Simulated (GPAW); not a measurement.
ZnGeP2 (I-42d), treated twice.

The database entry behind the starting cell differs from later determinations by our own check (c about 0.5 % long), so it need not match the best structure at ambient conditions.

```
Zn Ge P
1.0
    -2.73000    2.73000    5.38000
     2.73000   -2.73000    5.38000
     2.73000    2.73000   -5.38000
Zn Ge P
2 2 4
Direct
  0.00000 0.00000 0.00000
  0.75000 0.25000 0.50000
  0.50000 0.50000 0.00000
  0.25000 0.75000 0.50000
  0.37500 0.38900 0.51400
  0.61100 0.12500 0.98600
  0.87500 0.86100 0.48600
  0.13900 0.62500 0.01400
```

The cell and positions come from the Crystallography Open Database and are kept as given unless a step says otherwise.

The first (GPAW, G0W0 on PBE, PAW, 4×4×4 mesh, 128 bands, screening to 50 eV, Godby-Needs plasmon pole) moved the gap on the mesh from 1.40 eV to 1.83 eV.

Q: What gap does the second give (GPAW, G0W0 on PBE, PAW, 4×4×4 mesh, 128 bands, screening to 50 eV, multipole)?

1.86 eV, that is +0.03 eV from the first. These two treatments agree here; that need not hold for other pole counts or grids.

These stock PAW sets were not made for GW; the filled d or f shell of Ge lies in the frozen core, which bears on start and correction.

In the G0W0 run levels were corrected at 2 k points alone, so a gap called «on the mesh» is the least over those, and an edge elsewhere would be missed.

Wall times in the study that this comes from, which may hold more runs than are used here (GPAW, PBE, ZnGeP2, 8 atoms, k-mesh 4×4×4, cutoff 600 eV), all on 4 MPI ranks of Arm Neoverse V1, shared host:

| run | bands | screening cutoff | frequencies | wall time |
| --- | --- | --- | --- | --- |
| states at fixed density | 138 | – | – | 3 min |
| G0W0 | 128 | 50 eV | plasmon pole | 7.3 min |
| G0W0 | 128 | 50 eV | – | 8 min |

Each time is that of one step. Some steps read the files of earlier runs, which need not all be listed here.

[Paths, hosts, dates, memory and timing lines, banners, echoed tables and standing remarks are left out of the program output.]

[Logs are printed without paths, hosts, clocks, repeated set-up lines and the standing remarks that a program may print on its own settings, such as how far it seeks lower states.]

[Runs of the session that timed out or met a known fault of the program may be left out.]

[Hosts, paths, dates, database ids (printed as entryN), source tags and the programs' standing remarks are cut or masked in the printed files.]
